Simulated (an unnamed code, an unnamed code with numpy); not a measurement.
# C (Diamond): band edges, effective masses and transport, part 2 of 2

Wanted: the gap, valleys, effective masses and constant-relaxation-time transport of C (Diamond).

unnamed code; DFT PBE, scalar-relativistic, plane waves, norm-conserving pseudopotentials.

So far. Step 4 (Bands over the whole zone): The path shows an indirect gap of 4.14 eV (valence top at Γ, conduction bottom between Γ and X). The least direct gap is 5.61 eV. Step 7 (Curvature at the band edges): The refined gap is 4.140 eV, 25 meV under the value on the ground-state mesh, which misses an extremum. The valence top is threefold here, which spin–orbit coupling would split.

**8. Transport from the interpolated bands**

Boltzmann transport with one relaxation time: doping only moves the chemical potential, and τ drops out of the Seebeck and Hall coefficients.

This step: DFT PBE, scalar-relativistic, plane waves, norm-conserving pseudopotentials (unnamed code with numpy post-processing).

This step gave:

```
hole density-of-states mass at 300 K     : 1.04 m_e, all valleys
electron density-of-states mass at 300 K : 1.63 m_e, all valleys; rough where light
gap used                                 : 4.14 eV
```

Rigid bands, constant relaxation time; rows that the mesh does not resolve are left out; x, y and z agree. Transport, by row, the first 40 of 47 rows:

```
T (K)  doping (cm^-3, + holes)  mu - E_VBM (eV)  S x (uV/K)  sigma/tau x (1/(Ω m s))  kappa_e/tau x (W/(m K s))  S² sigma/tau x (W/(m K² s))  R_H, B along z (cm³/C)  Lorenz number (1e-8 V²/K²)  conductivity mass (m_e)  minority/majority carriers  mean S with tau ~ 1/DOS (uV/K)
  300                 -1.00e21            4.345       -52.9                  6.49e19                    4.53e14                      1.81e11                -0.00534                        2.33                    0.434                    2.70e-75                           -34.9
  300                 -3.00e20             4.23        -106                  2.00e19                    1.29e14                      2.25e11                 -0.0179                        2.15                    0.423                    7.70e-73                           -72.1
  300                 -3.00e19             4.13      -269.9                  2.07e18                    1.19e13                      1.51e11                  -0.179                        1.91                    0.408                    3.60e-70                          -223.6
  300                 -1.00e19            4.099      -361.5                  6.94e17                    3.92e12                      9.07e10                  -0.538                        1.88                    0.406                    3.70e-69                          -313.9
  300                 -3.00e18            4.066      -464.2                  2.09e17                    1.17e12                      4.49e10                   -1.79                        1.87                    0.405                    4.30e-68                          -416.1
  300                 -1.00e18            4.038      -558.6                  6.96e16                    3.90e11                      2.17e10                   -5.38                        1.87                    0.405                    3.90e-67                          -510.3
  300                 -1.00e17            3.978      -756.8                  6.96e15                    3.90e10                       3.98e9                   -53.8                        1.87                    0.405                    3.90e-65                          -708.5
  300                  1.00e17           0.1442       713.2                  6.39e15                    4.33e10                       3.25e9                    67.8                        2.26                    0.441                    3.90e-65                             630
  300                  1.00e18           0.0844       515.3                  6.39e16                    4.33e11                      1.70e10                    6.78                        2.26                    0.441                    3.90e-67                           431.9
  300                  3.00e18           0.0554       421.6                  1.92e17                    1.30e12                      3.41e10                    2.26                        2.27                    0.441                    4.20e-68                           337.9
  300                  1.00e19           0.0221       321.5                  6.38e17                    4.36e12                      6.59e10                   0.677                        2.28                    0.442                    3.50e-69                           236.8
  300                  3.00e19          -0.0121       237.1                  1.90e18                    1.30e13                      1.07e11                   0.225                        2.29                    0.446                    3.10e-70                           151.4
  300                  1.00e20          -0.0587       161.1                  6.11e18                    4.04e13                      1.59e11                  0.0672                        2.21                    0.461                    1.50e-71                            90.4
  300                  3.00e20          -0.1194        98.2                  1.78e19                    1.11e14                      1.72e11                  0.0212                        2.08                    0.474                    4.90e-73                            76.7
  300                  1.00e21          -0.2586        40.9                  5.83e19                    4.10e14                      9.73e10                 0.00548                        2.35                    0.484                    6.70e-76                            27.5
  600                 -1.00e21            4.335       -99.3                  6.45e19                    8.32e14                      6.36e11                -0.00532                        2.15                    0.437                    3.60e-38                           -68.5
  600                 -3.00e20            4.206      -176.6                  1.98e19                    2.36e14                      6.16e11                 -0.0179                        1.99                    0.428                    1.50e-36                          -134.3
  600                 -1.00e20            4.128      -261.4                  6.66e18                    7.67e13                      4.55e11                 -0.0537                        1.92                    0.423                    2.00e-35                          -213.8
  600                 -3.00e19            4.058      -361.3                  2.01e18                    2.28e13                      2.62e11                  -0.179                        1.89                    0.421                    2.60e-34                          -311.6
  600                 -1.00e19            3.999      -454.8                  6.70e17                    7.56e12                      1.39e11                  -0.537                        1.88                    0.421                    2.40e-33                          -404.6
  600                 -3.00e18            3.936      -558.2                  2.01e17                    2.26e12                      6.27e10                   -1.79                        1.88                     0.42                    2.70e-32                          -507.7
  600                 -1.00e18            3.879      -652.8                  6.70e16                    7.55e11                      2.86e10                   -5.37                        1.88                     0.42                    2.50e-31                          -602.2
  600                 -1.00e17             3.76      -851.1                  6.70e15                    7.55e10                       4.86e9                   -53.7                        1.88                     0.42                    2.50e-29                          -800.5
  600                  1.00e17            0.354       826.4                  6.07e15                    6.92e10                       4.14e9                    64.2                         1.9                    0.464                    2.50e-29                           753.2
  600                  1.00e18           0.2348       628.1                  6.07e16                    6.91e11                      2.39e10                    6.41                         1.9                    0.464                    2.50e-31                             555
  600                  3.00e18           0.1777       533.6                  1.82e17                    2.07e12                      5.18e10                    2.14                         1.9                    0.465                    2.70e-32                           460.9
  600                  1.00e19           0.1144       430.7                  6.06e17                    6.89e12                      1.12e11                    0.64                         1.9                    0.465                    2.40e-33                           359.2
  600                  3.00e19           0.0546       338.2                  1.81e18                    2.06e13                      2.07e11                   0.213                        1.89                    0.466                    2.50e-34                           270.1
  600                  1.00e20          -0.0176       240.8                  5.99e18                    6.75e13                      3.47e11                  0.0629                        1.88                     0.47                    1.90e-35                           184.2
  600                  3.00e20          -0.1005       157.4                  1.77e19                    2.03e14                      4.40e11                  0.0202                         1.9                    0.476                    1.30e-36                           122.6
  600                  1.00e21          -0.2516        78.4                  5.76e19                    7.44e14                      3.54e11                 0.00551                        2.15                    0.489                    2.00e-38                            55.2
  900                 -1.00e21            4.317      -136.5                  6.38e19                    1.17e15                      1.19e12                -0.00529                        2.03                    0.442                    1.30e-25                           -97.9
  900                 -3.00e20            4.167      -224.2                  1.95e19                    3.36e14                      9.79e11                 -0.0178                        1.92                    0.434                    3.00e-24                          -178.4
  900                 -1.00e20            4.065      -313.5                  6.54e18                    1.10e14                      6.42e11                 -0.0534                        1.88                    0.431                    3.30e-23                          -264.5
  900                 -3.00e19            3.965      -415.2                  1.97e18                    3.29e13                      3.39e11                  -0.178                        1.86                     0.43                    4.00e-22                            -365
  900                 -1.00e19            3.878      -509.3                  6.56e17                    1.10e13                      1.70e11                  -0.534                        1.86                     0.43                    3.70e-21                          -458.7
  900                 -3.00e18            3.784      -612.8                  1.97e17                    3.29e12                      7.39e10                   -1.78                        1.85                    0.429                    4.10e-20                          -562.1
  900                 -1.00e18            3.699      -707.4                  6.56e16                    1.10e12                      3.28e10                   -5.34                        1.85                    0.429                    3.70e-19                          -656.7
  900                 -1.00e17             3.52      -905.8                  6.56e15                    1.09e11                       5.38e9                   -53.4                        1.85                    0.429                    3.70e-17                            -855
  900                  1.00e17           0.5863       879.4                  5.92e15                    9.42e10                       4.58e9                    60.9                        1.77                    0.476                    3.70e-17                           822.3
```

Mean of the diagonal. Seebeck coefficient against p-type doping:

| p-type doping (cm^-3) | 300 K (μV/K) | 600 K (μV/K) | 900 K (μV/K) |
| --- | --- | --- | --- |
| 1.0e17 | 713 | 826 | 879 |
| 1.0e18 | 515 | 628 | 681 |
| 3.0e18 | 422 | 534 | 586 |
| 1.0e19 | 322 | 431 | 483 |
| 3.0e19 | 237 | 338 | 389 |
| 1.0e20 | 161 | 241 | 288 |
| 3.0e20 | 98.2 | 157 | 199 |
| 1.0e21 | 40.9 | 78.4 | 111 |

The density of states by energy, zero at the valence-band maximum; read off at these points:

energy (eV), density of states (states/eV/cell) and a bar:
```
    -1.46      0.250 ###################
    -1.40      0.205 ###############
    -1.20      0.187 ##############
    -1.00      0.158 ############
    -0.86      0.164 ############
    -0.80      0.132 ##########
    -0.60      0.115 ########
    -0.40      0.087 ######
    -0.20      0.060 ####
     0.00      0.004 
     0.20      0.000 
     0.40      0.000 
     0.60      0.000 
     0.80      0.000 
     1.00      0.000 
     1.20      0.000 
     1.40      0.000 
     1.60      0.000 
     1.80      0.000 
     2.00      0.000 
     2.20      0.000 
     2.40      0.000 
     2.60      0.000 
     2.80      0.000 
     3.00      0.000 
     3.20      0.000 
     3.40      0.000 
     3.60      0.000 
     3.80      0.000 
     4.00      0.000 
     4.20      0.040 ###
     4.40      0.098 #######
     4.60      0.133 ##########
     4.80      0.196 ###############
     5.00      0.246 ##################
     5.20      0.295 ######################
     5.40      0.345 ##########################
     5.60      0.405 ##############################
```

Settings: bands on 24×24×24 points, 2526 star functions (5 a point), sums on 120×120×120; no shift of the gap.

The thermal density-of-states mass of electrons, 1.6 mₑ, agrees with 1.7 mₑ from the curvature and the valley count.

**9. Results**

| Property | Result |
| --- | --- |
| gap | 4.140 eV, indirect |
| valence-band maximum | Γ |
| conduction-band minimum | Γ–X at 0.73 |
| electron masses (mₑ) | 0.289, 0.289, 1.63 |
| electron valleys | 6 |
| hole masses along [100], from the top branch down (mₑ) | 0.514, 0.296, 0.296 |
| hole masses along [111], from the top branch down (mₑ) | 0.693, 0.693, 0.172 |
| Seebeck coefficient at 300 K, n-type 1e19 cm⁻³ (x, y, z) | -362, -362, -362 µV/K |
| Seebeck coefficient at 300 K, p-type 1e19 cm⁻³ (x, y, z) | 322, 322, 322 µV/K |

What this shows: C (Diamond) has an indirect gap of 4.14 eV at this level, from Γ to Γ–X at 0.73, with conductivity masses of 0.40 mₑ (from the curvature) for electrons and 0.44 mₑ (thermal average) for holes. The conduction valley is strongly anisotropic: its heaviest mass is 5.6 times its lightest. The valence top is 3-fold degenerate, so holes have several branches whose masses depend on direction. Between 1e17 and 1e18 cm⁻³ the Seebeck coefficient of holes falls by 198 µV/K, the (k/e) ln 10 = 198 µV/K a decade of a non-degenerate gas. At 300 K and 1e18 cm⁻³ the holes give a Lorenz number of 2.26e-8 V²/K², against 1.86e-8 for one parabolic band: non-parabolic or further bands raise it, and so does an edge that the interpolation resolves poorly, so the value is rough. Semilocal functionals usually give gaps that are too small, and light masses that are too light along with them. The cell is held at the given size, where this functional leaves a pressure of 1.7 GPa; gaps, masses and elastic constants belong to that cell. Without spin–orbit coupling the valence top is threefold; the coupling would split off one band and change the heavy-hole masses.

Wall times in the study that this comes from, which may hold more runs than are used here (unnamed code, PBE, C, 2 atoms, cutoff 1115.7 eV), all on 4 threads of Arm Neoverse V1, shared host:

| run | k-mesh | dense mesh | runs | wall time |
| --- | --- | --- | --- | --- |
| SCF | 8×8×8 | – | 1 | 0.32 s |
| SCF | 12×12×12 | – | 1 | 0.7 s |
| SCF, dense-mesh levels and bands, from a saved state | 12×12×12 | 24×24×24 | 1 | 2.3 s |
| SCF and states at listed k-points, from a saved state | 12×12×12 | – | 3 | 0.66 to 0.99 s each |

[Launcher and loader lines and one remark on files are left out of these logs.]

[Logs are printed without paths, hosts, clocks, repeated set-up lines and the standing remarks that a program may print on its own settings, such as how far it seeks lower states.]

[Hosts, paths, dates, database ids (printed as entryN), source tags and the programs' standing remarks are cut or masked in the printed files.]
